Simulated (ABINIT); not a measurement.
# Dielectric function and optical constants of BaO

Aim: the dielectric function of BaO, and the optical constants that follow from it. The cell comes from an older database entry, whose edges can differ from later determinations, mostly by under a per cent.

Calculated with ABINIT 10.8.3; DFT, PBE, plane waves with norm-conserving potentials (PseudoDojo), scalar-relativistic, independent-particle linear optical response without local fields.

The database entry behind the starting cell differs from later determinations by our own check (about 0.7 % short), so it need not match the best structure at ambient conditions.

## Step 1: Set-up

It takes space group Fm-3m (No. 225, cubic). Conventional cell: a = 5.500 Å, b = 5.500 Å, c = 5.500 Å, α = 90.00°, β = 90.00°, γ = 90.00°. Nearest to Ba lie 6 O at 2.75 Å. O has 6 Ba at 2.75 Å nearest. Farther neighbours and most contacts between anions are not listed.

## Step 2: Ground state, bands and velocity matrix elements

The self-consistent density comes first; it also tells whether there is a gap, which decides the occupations and the need for a Drude term.

This step: DFT, PBE, plane waves with norm-conserving potentials (PseudoDojo), scalar-relativistic, ground state, bands at fixed density and velocity matrix elements (ABINIT 10.8.3).

File run.abi:

```
# ground state, bands on a dense mesh, and the derivatives d/dk of the wave functions
ndtset 3

ngkpt1 7 7 7
shiftk1 0.0 0.0 0.0
tolvrs1 1.0d-12
nband1 12
prtden1 1

iscf2 -2
getden2 1
ngkpt2 11 11 11
shiftk2 0.0 0.0 0.0
kptopt2 1
nband2 30
nbdbuf2 4
tolwfr2 1.0d-14

optdriver3 8
wfk_task3 "wfk_ddk"
prtevk3 1
getwfk3 2
getden3 1
iscf3 -2
ngkpt3 11 11 11
shiftk3 0.0 0.0 0.0
kptopt3 1
nband3 30

nshiftk 1
occopt 3
tsmear 0.001837
ecut 45.0
nstep 80
iomode 3
chksymbreak 0
chkprim 0
chksymtnons 0
acell 3*1.0 Angstrom
rprim
  0.000000000000 2.750000000000 2.750000000000
  2.750000000000 0.000000000000 2.750000000000
  2.750000000000 2.750000000000 0.000000000000
natom 2
ntypat 2
znucl 56 8
typat 1 2
xred
  0.000000000000 0.000000000000 0.000000000000
  0.500000000000 0.500000000000 0.500000000000
pseudos "Ba.upf, O.upf"
```

Command:

```sh
> mpirun -n 4 abinit run.abi
```

Numbers of over 12 decimals in the logs are rounded to 6 here.

The program printed:

```text
DATASET    1 : space group Fm -3 m (#225); Bravais cF (face-center cubic)
 DATASET    2 : space group Fm -3 m (#225); Bravais cF (face-center cubic)
 DATASET    3 : space group Fm -3 m (#225); Bravais cF (face-center cubic)
            ngfft          48      48      48
                         0.06997    0.06997    0.06997    0.03499    0.01749    0.06997
                         0.06997    0.03499    0.01749    0.03499    0.06997    0.13994
                         0.00451    0.01803    0.01803    0.01803    0.01803    0.01803
                         0.01803    0.01803    0.01803    0.00902    0.00451    0.01803
                         0.01803    0.01803    0.01803    0.01803    0.01803    0.00902
                         0.00451    0.01803    0.01803    0.01803    0.01803    0.00902
                         0.00451    0.01803    0.01803    0.00902    0.00451    0.00902
                         0.01803    0.03606    0.03606    0.03606    0.01803    0.03606
                         0.03606    0.03606    0.03606    0.01803    0.01803    0.03606
                         0.00451    0.01803    0.01803    0.01803    0.01803    0.01803
                         0.01803    0.01803    0.01803    0.00902    0.00451    0.01803
                         0.01803    0.01803    0.01803    0.01803    0.01803    0.00902
                         0.00451    0.01803    0.01803    0.01803    0.01803    0.00902
                         0.00451    0.01803    0.01803    0.00902    0.00451    0.00902
                         0.01803    0.03606    0.03606    0.03606    0.01803    0.03606
                         0.03606    0.03606    0.03606    0.01803    0.01803    0.03606
== DATASET  1 ==================================================================
 Real(R)+Recip(G) space primitive vectors, cartesian coordinates (Bohr,Bohr^-1):
 R(1)=  0.0000000  5.1967468  5.1967468  G(1)= -0.0962140  0.0962140  0.0962140
 R(2)=  5.1967468  0.0000000  5.1967468  G(2)=  0.0962140 -0.0962140  0.0962140
 R(3)=  5.1967468  5.1967468  0.0000000  G(3)=  0.0962140  0.0962140 -0.0962140
 Unit cell volume ucvol=  2.8068854E+02 bohr^3
 Angles (23,13,12)=  6.00000000E+01  6.00000000E+01  6.00000000E+01 degrees
 getcut: wavevector=  0.0000  0.0000  0.0000  ngfft=  48  48  48
     iter   Etot(hartree)      deltaE(h)  residm     vres2
 ETOT  1  -44.473507034171    -4.447E+01 5.836E-02 1.998E+03
 ETOT  2  -43.754549245888     7.190E-01 2.968E-03 6.585E+03
 ETOT  3  -44.693770301531    -9.392E-01 1.415E-02 2.594E+02
 ETOT  4  -44.728613891835    -3.484E-02 5.612E-04 9.484E+00
 ETOT  5  -44.727133247666     1.481E-03 1.450E-04 1.754E+01
 ETOT  6  -44.729285809674    -2.153E-03 3.539E-05 1.201E+00
 ETOT  7  -44.729371872090    -8.606E-05 5.806E-05 5.398E-01
 ETOT  8  -44.729437933573    -6.606E-05 2.666E-04 9.787E-03
 ETOT  9  -44.729439107117    -1.174E-06 2.083E-03 2.276E-04
 ETOT 10  -44.729439125263    -1.815E-08 7.909E-05 4.059E-06
 ETOT 11  -44.729439125920    -6.572E-10 2.549E-04 1.437E-07
 ETOT 12  -44.729439125938    -1.825E-11 6.218E-06 3.556E-09
 ETOT 13  -44.729439125937     9.379E-13 1.909E-05 2.503E-11
 ETOT 14  -44.729439125937     2.771E-13 4.077E-07 1.257E-13
 At SCF step   14       vres2   =  1.26E-13 < tolvrs=  1.00E-12 =>converged.
 Cartesian components of stress tensor (hartree/bohr^3)
  sigma(1 1)= -1.28556948E-04  sigma(3 2)=  0.00000000E+00
  sigma(2 2)= -1.28556948E-04  sigma(3 1)=  0.00000000E+00
  sigma(3 3)= -1.28556948E-04  sigma(2 1)=  0.00000000E+00
 Mean square residual over all n,k,spin=   29.377E-10; max=  40.768E-08
 Fermi (or HOMO) energy (hartree) =   0.24916   Average Vxc (hartree)=  -0.36572
 Eigenvalues (hartree) for nkpt=  20  k points:
 kpt#   1, nband= 12, wtk=  0.00292, kpt=  0.0000  0.0000  0.0000 (reduced coord)
  -0.73980   -0.34026   -0.16861   -0.16861   -0.16861    0.19608    0.19608    0.19608
   0.34664    0.38497    0.38497    0.38497
   2.00000    2.00000    2.00000    2.00000    2.00000    2.00000    2.00000    2.00000
   0.00000    0.00000    0.00000    0.00000
kinetic             :  1.75957962602820E+01
hartree             :  7.15022230812964E+00
xc                  : -1.09336618015520E+01
Ewald energy        : -3.62875665574323E+01
psp_core            :  1.87806496535707E+00
local_psp           : -2.50890234062013E+01
non_local_psp       :  9.56729105483803E-01
internal            : -4.47294391259331E+01
'-kT*entropy'       : -4.04344293891904E-12
total_energy        : -4.47294391259371E+01
total_energy_eV     : -1.21715004462197E+03
 Cartesian components of stress tensor (hartree/bohr^3)
  sigma(1 1)= -1.28556948E-04  sigma(3 2)=  0.00000000E+00
  sigma(2 2)= -1.28556948E-04  sigma(3 1)=  0.00000000E+00
  sigma(3 3)= -1.28556948E-04  sigma(2 1)=  0.00000000E+00
-Cartesian components of stress tensor (GPa)         [Pressure=  3.7823E+00 GPa]
== DATASET  2 ==================================================================
 Real(R)+Recip(G) space primitive vectors, cartesian coordinates (Bohr,Bohr^-1):
 R(1)=  0.0000000  5.1967468  5.1967468  G(1)= -0.0962140  0.0962140  0.0962140
 R(2)=  5.1967468  0.0000000  5.1967468  G(2)=  0.0962140 -0.0962140  0.0962140
 R(3)=  5.1967468  5.1967468  0.0000000  G(3)=  0.0962140  0.0962140 -0.0962140
 Unit cell volume ucvol=  2.8068854E+02 bohr^3
 Angles (23,13,12)=  6.00000000E+01  6.00000000E+01  6.00000000E+01 degrees
 getcut: wavevector=  0.0000  0.0000  0.0000  ngfft=  48  48  48
 Mean square residual over all n,k,spin=   42.336E-16; max=  99.992E-16
 Eigenvalues (hartree) for nkpt=  56  k points:
 kpt#   1, nband= 30, wtk=  0.00075, kpt=  0.0000  0.0000  0.0000 (reduced coord)
  -0.73980   -0.34026   -0.16861   -0.16861   -0.16861    0.19608    0.19608    0.19608
   0.34664    0.38497    0.38497    0.38497    0.47026    0.47026    0.56138    0.87756
   0.87756    0.87756    1.09456    1.09456    1.09456    1.13207    1.13207    1.13207
[...]
== DATASET  3 ==================================================================
            ngfft          48      48      48
[...]
0.03606    0.03606    0.03606    0.01803    0.01803    0.03606
                         0.00451    0.01803    0.01803    0.01803    0.01803    0.01803
                         0.01803    0.01803    0.01803    0.00902    0.00451    0.01803
                         0.01803    0.01803    0.01803    0.01803    0.01803    0.00902
                         0.00451    0.01803    0.01803    0.01803    0.01803    0.00902
                         0.00451    0.01803    0.01803    0.00902    0.00451    0.00902
                         0.01803    0.03606    0.03606    0.03606    0.01803    0.03606
                         0.03606    0.03606    0.03606    0.01803    0.01803    0.03606
[shortened to cell, iterations, levels, energies and stress; the echo of variables, forces, comments, warnings and credits are left out]
```

Elapsed: 72 s, on 4 MPI ranks of AMD EPYC 7R43, shared host; peak memory 0.13 GiB; 4.8 min of CPU time.

Read-outs, printed or worked out from the files:

* total energy: -44.73 Ha
* gap on the k-mesh: 1.995 eV
* direct gap on the mesh: 2.072 eV

There is a gap, 2.00 eV on this mesh (points off the mesh can give less), so no carriers' term is needed.

## Step 3: Optical response

The spectrum is a sum over vertical transitions between filled and empty bands at the fixed density, so many empty bands are needed.

This step: DFT, PBE, plane waves with norm-conserving potentials (PseudoDojo), scalar-relativistic, independent-particle linear optical response without local fields (ABINIT 10.8.3).

File optic.abi:

```
&FILES
 ddkfile_1 = 'runo_DS3_1_EVK.nc',
 ddkfile_2 = 'runo_DS3_2_EVK.nc',
 ddkfile_3 = 'runo_DS3_3_EVK.nc',
 wfkfile = 'runo_DS2_WFK.nc'
/
&PARAMETERS
 broadening = 0.001837,
 domega = 0.0020212,
 maxomega = 0.80849,
 scissor = 0.0,
 tolerance = 0.002,
 nband_sum = 26
/
&COMPUTATIONS
 num_lin_comp = 1,
 lin_comp = 11,
 num_nonlin_comp = 0,
 num_linel_comp = 0,
 num_nonlin2_comp = 0
/
```

Command:

```sh
> optic optic.abi
```

The program printed:

```text

 OPTIC has originally been developed by
 S. Sharma, J. K. Dewhurst and C. Ambrosch-Draxl, Phys. Rev. B 67, 165332 (2003), and
 S. Sharma and C. Ambrosch-Draxl, Physica Scripta T 109 (2004).

 rprimd(bohr)      =   0.00000   5.19675   5.19675
                       5.19675   0.00000   5.19675
                       5.19675   5.19675   0.00000
 natom             =       2
 nkpt,mband        =      56      30
 ecut              =  45.00000 Ha
 newocc: new Fermi energy is       0.249255 , with nelect=     16.000000, Number of bisection calls: 18
 Fermi level: 6.7826  (eV)

 fermie            =   0.24926 Ha   6.78258 eV
 Scissor shift     =   0.00000 Ha
 Tolerance on closeness to singularities     =   0.00200 Ha
 Smearing factor      =   0.00184 Ha
 Will use the antiresonant approximation (meaning that the antiresonant terms are neglected)
 Will not perform the bands decomposition
 linear coeffs to be calculated :
 11
 non-linear coeffs to be calculated :

 electronic part of electro-optic coeffs to be calculated :

 non-linear coeffs (V2) to be calculated :

 linear optic matrix elements will be printed :0
 optic : Call pmat2cart
 No scissor shift to be applied. Returning to main optic routine.
 optic : Call linopt
  linopt            1           1
 calculated the component:           1           1   of dielectric function
  with broadening:         (0.000000,1.83700000000000009E-003)
 and scissors shift:   0.000000
 energy window:   55.357254      eV   2.034342      Ha
 optic : Call nlinopt
 optic : Call linelop
 optic : Call nonlinopt

================================================================================

 Calculation completed.
-
program: optic
version: 10.8.3
start_datetime:
end_datetime:
overall_cpu_time:           0.2
overall_wall_time:           0.2
mpi_procs: 1
omp_threads: 1
...
```

The job ended after 1 s (1 thread; peak memory 0.05 GiB).

Read-outs, printed or worked out from the files:

* electronic dielectric constant ε∞, mean over x, y and z (by symmetry where fewer were run): 4.427

The Im ε, E ∥ x has structure finer than the step of the table below, so its rows give means over 0.5 eV, whole bins alone (the curve runs from 0.0550 to 21.9 eV). Peaks (eV: height): 5.88: 4.81, 6.32: 5.29, 6.65: 6.88, 7.20: 5.67, 7.53: 8.03, 7.86: 7.76, 8.47: 5.91.

Sum at mesh points, not converged in k; values under the direct gap are tails of Lorentzian lines. Table of Im ε, E ∥ x by photon energy; means over each step:

photon energy (eV), Im ε, E ∥ x and a bar:
```
      0.5       0.00 
      1.0       0.01 
      1.5       0.02 
      2.0       0.16 #
      2.5       0.79 ####
      3.0       0.81 ####
      3.5       0.80 ####
      4.0       1.19 ######
      4.5       1.62 ########
      5.0       1.90 #########
      5.5       2.26 ###########
      6.0       3.42 #################
      6.5       5.16 ##########################
      7.0       4.46 ######################
      7.5       6.01 ##############################
      8.0       5.46 ###########################
      8.5       4.62 #######################
      9.0       3.88 ###################
      9.5       3.09 ###############
     10.0       2.21 ###########
     10.5       1.29 ######
     11.0       0.92 #####
     11.5       0.69 ###
     12.0       1.26 ######
     12.5       1.19 ######
     13.0       1.73 #########
     13.5       2.11 ###########
     14.0       2.28 ###########
     14.5       3.09 ###############
     15.0       3.18 ################
     15.5       2.89 ##############
     16.0       2.36 ############
     16.5       3.29 ################
     17.0       2.67 #############
     17.5       2.47 ############
     18.0       2.74 ##############
     18.5       3.47 #################
     19.0       2.57 #############
     19.5       1.98 ##########
     20.0       2.18 ###########
     20.5       2.34 ############
     21.0       1.67 ########
     21.5       0.94 #####
```

The reflectivity at normal incidence, E ∥ x has structure finer than the step of the table below, so its rows give means over 0.5 eV, whole bins alone (the curve runs from 0.0550 to 21.9 eV). Peaks (eV: height): 8.08: 38.5, 10.01: 38.7, 18.81: 35.1, 19.30: 36.1, 20.46: 38.0, 20.79: 42.5, 21.39: 53.2.

Sum at mesh points, not converged in k. Table of reflectivity at normal incidence, E ∥ x by photon energy; means over each step:

```tsv
photon energy (eV)	reflectivity at normal incidence, E ∥ x (%)
0.5	12.7
1.0	13.0
1.5	13.5
2.0	14.7
2.5	15.4
3.0	15.0
3.5	14.8
4.0	15.8
4.5	17.8
5.0	18.3
5.5	18.6
6.0	21.8
6.5	25.2
7.0	22.2
7.5	27.4
8.0	30.8
8.5	26.3
9.0	25.5
9.5	27.2
10.0	26.0
10.5	16.3
11.0	5.42
11.5	2.87
12.0	6.88
12.5	6.01
13.0	10.6
13.5	11.3
14.0	12.1
14.5	16.3
15.0	18.3
15.5	17.5
16.0	15.3
16.5	20.2
17.0	18.5
17.5	18.3
18.0	18.6
18.5	25.7
19.0	30.3
19.5	27.3
20.0	23.3
20.5	32.7
21.0	43.4
21.5	49.3
```

The loss function −Im 1/ε at q → 0, E ∥ x has structure finer than the step of the table below, so its rows give means over 0.5 eV, whole bins alone (the curve runs from 0.0550 to 21.9 eV). Peaks (eV: height): 10.17: 0.685, 10.67: 1.10, 11.16: 0.770, 16.88: 0.494, 19.41: 0.577, 19.91: 0.540, 21.78: 0.764.

Sum at mesh points, not converged in k; values under the direct gap are tails of Lorentzian lines. The loss function −Im 1/ε at q → 0, E ∥ x by energy loss; means over each step:

energy loss (eV), loss function −Im 1/ε at q → 0, E ∥ x and a bar:
```
      0.5       0.00 
      1.0       0.00 
      1.5       0.00 
      2.0       0.01 
      2.5       0.03 #
      3.0       0.03 #
      3.5       0.03 #
      4.0       0.04 ##
      4.5       0.05 ##
      5.0       0.05 ##
      5.5       0.06 ##
      6.0       0.07 ###
      6.5       0.10 ####
      7.0       0.12 #####
      7.5       0.12 #####
      8.0       0.19 #######
      8.5       0.20 ########
      9.0       0.25 ##########
      9.5       0.33 #############
     10.0       0.46 ##################
     10.5       0.78 ##############################
     11.0       0.64 #########################
     11.5       0.27 ##########
     12.0       0.21 ########
     12.5       0.26 ##########
     13.0       0.15 ######
     13.5       0.21 ########
     14.0       0.22 #########
     14.5       0.19 #######
     15.0       0.28 ###########
     15.5       0.30 ############
     16.0       0.37 ##############
     16.5       0.25 #########
     17.0       0.35 ##############
     17.5       0.39 ###############
     18.0       0.34 #############
     18.5       0.28 ###########
     19.0       0.36 ##############
     19.5       0.47 ##################
     20.0       0.46 ##################
     20.5       0.37 ##############
     21.0       0.36 ##############
     21.5       0.46 ##################
```

Optical constants at common wavelengths, from n + ik = √ε:

```tsv
wavelength (nm)	n	k	R (%)	1/α
1550	2.12	0.002	12.9	67 µm
800	2.17	0.005	13.6	12 µm
532	2.29	0.052	15.3	811 nm
450	2.10	0.126	12.7	283 nm
365	2.16	0.225	13.9	129 nm
248	2.46	0.339	18.5	58 nm
193	2.43	0.972	23.5	16 nm
```

Below the direct gap, k and the depth come from the tails of the Lorentzian lines, not from transitions.

Rows near the edge hang on the gap, which this functional as a rule makes too small, and phonon-assisted absorption is left out.

## Step 4: Results

```
electronic dielectric constant ε∞, mean over x, y and z (by symmetry where fewer were run) (independent particles) : 4.43
```

**Reading.** At this level (PBE, independent particles) BaO has ε∞ = 4.43 and n = 2.12 at 1550 nm. On the mesh the gap is 2.00 eV and the least direct gap 2.07 eV, so on this mesh the band edges lie at different points. Excitons and phonon-assisted transitions are missing, and so are local fields; PBE gaps are as a rule too small, which pulls the onset down and ε∞ up. Spin-orbit coupling is left out although heavy atoms are present. The sum runs over mesh points 0.18 Å⁻¹ apart with no interpolation, so peaks are partly noise of the mesh and static values carry its error. Besides steps told in other documents, this task had 1 run with a known fault of program or setting; those not told in a step above aren't shown.

[Logs are printed without paths, hosts, clocks, repeated set-up lines and the standing remarks that a program may print on its own settings, such as how far it seeks lower states.]

[Hosts, paths, dates, database ids (printed as entryN), source tags and the programs' standing remarks are cut or masked in the printed files.]
